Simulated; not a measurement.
# TiC (Fm-3m): stress along the axis against strain, fitted and tested on a withheld row

The database entry behind the starting cell differs from later determinations by our own check (0.1 to 0.3 % short, probably kX units), so it need not match the best structure at ambient conditions.

System: TiC (Fm-3m), 1 C and 1 Ti in the cell. From the study “TiC (Fm-3m) under uniaxial strain along [110]”.

Method: DFT LDA, scalar-relativistic, plane waves, PAW; PAW set soft_1. Settings shared by all rows: cutoff 420 eV. The PAW files were made for PBE; the program adapts parts of them to the functional of the run, but their partial waves stay those of PBE, an approximation that was not tested in this session. Only the zone centre was solved, so an instability at another wavevector cannot show here.

Stress is positive in compression; energies are extrapolated to zero smearing, and E0 is that at rest; the edges not held and the atoms are relaxed in each cell; all runs use 16×16×16 k points and Methfessel-Paxton smearing of 0.2 eV.

Computed values, one withheld:

| strain (%) | stress along the axis (GPa) |
| --- | --- |
| -4 | 19.85 |
| -3 | 14.56 |
| -2 | 9.50 |
| -1 | 4.64 |
| 0 | -0.01 |
| 1 | -4.50 |
| 2 | -8.93 |
| 3 | ? |
| 4 | -17.46 |

Fit the rows given and predict the stress along the axis at strain = 3 %.

**Law.** Hooke's law makes the stress proportional to the strain at first, and higher-order elasticity bends the line, so a cubic is fitted; stress is positive in compression. In symbols, σ = c0 + c1 x + c2 x² + c3 x³, x in %, with stress along the axis in GPa.

**Fit.** Least squares on 8 rows gives c0 = -0.009517, c1 = -4.5828, c2 = 0.075298 and c3 = -0.005089.

| strain (%) | computed | fit | computed − fit |
| --- | --- | --- | --- |
| -4 | 19.85 | 19.852 | -0.002 |
| -3 | 14.56 | 14.554 | 0.006 |
| -2 | 9.50 | 9.498 | 0.002 |
| -1 | 4.64 | 4.654 | -0.014 |
| 0 | -0.01 | -0.010 | 0.000 |
| 1 | -4.50 | -4.522 | 0.022 |
| 2 | -8.93 | -8.915 | -0.015 |
| 4 | -17.46 | -17.462 | 0.002 |

The slope at zero strain gives a Young’s modulus of −100 c1 = 458 GPa along [110].

**Prediction.** At strain = 3 % the law predicts -13.218 GPa. The computed value is -13.30 GPa, 0.082 below the prediction (0.6 % of it). The row lies between fitted rows, so this is an interpolation. The miss is 7.5 times the rms residual of the fit, 0.011.

Measured cost of this study's runs, whether or not they are used above (LDA, TiC, 2 atoms, cutoff 420 eV), all on 4 threads of AMD EPYC (Zen 3), shared host:

| run | k-mesh | runs | wall time |
| --- | --- | --- | --- |
| cell relaxation | 8×8×8 | 1 | 3 s |
| cell relaxation | 16×16×16 | 10 | 4 to 32 s each |
| DFPT phonons | 16×16×16 | 9 | 15 to 61 s each |

[Hosts, paths, dates, database ids (printed as entryN), source tags and the programs' standing remarks are cut or masked in the printed files.]
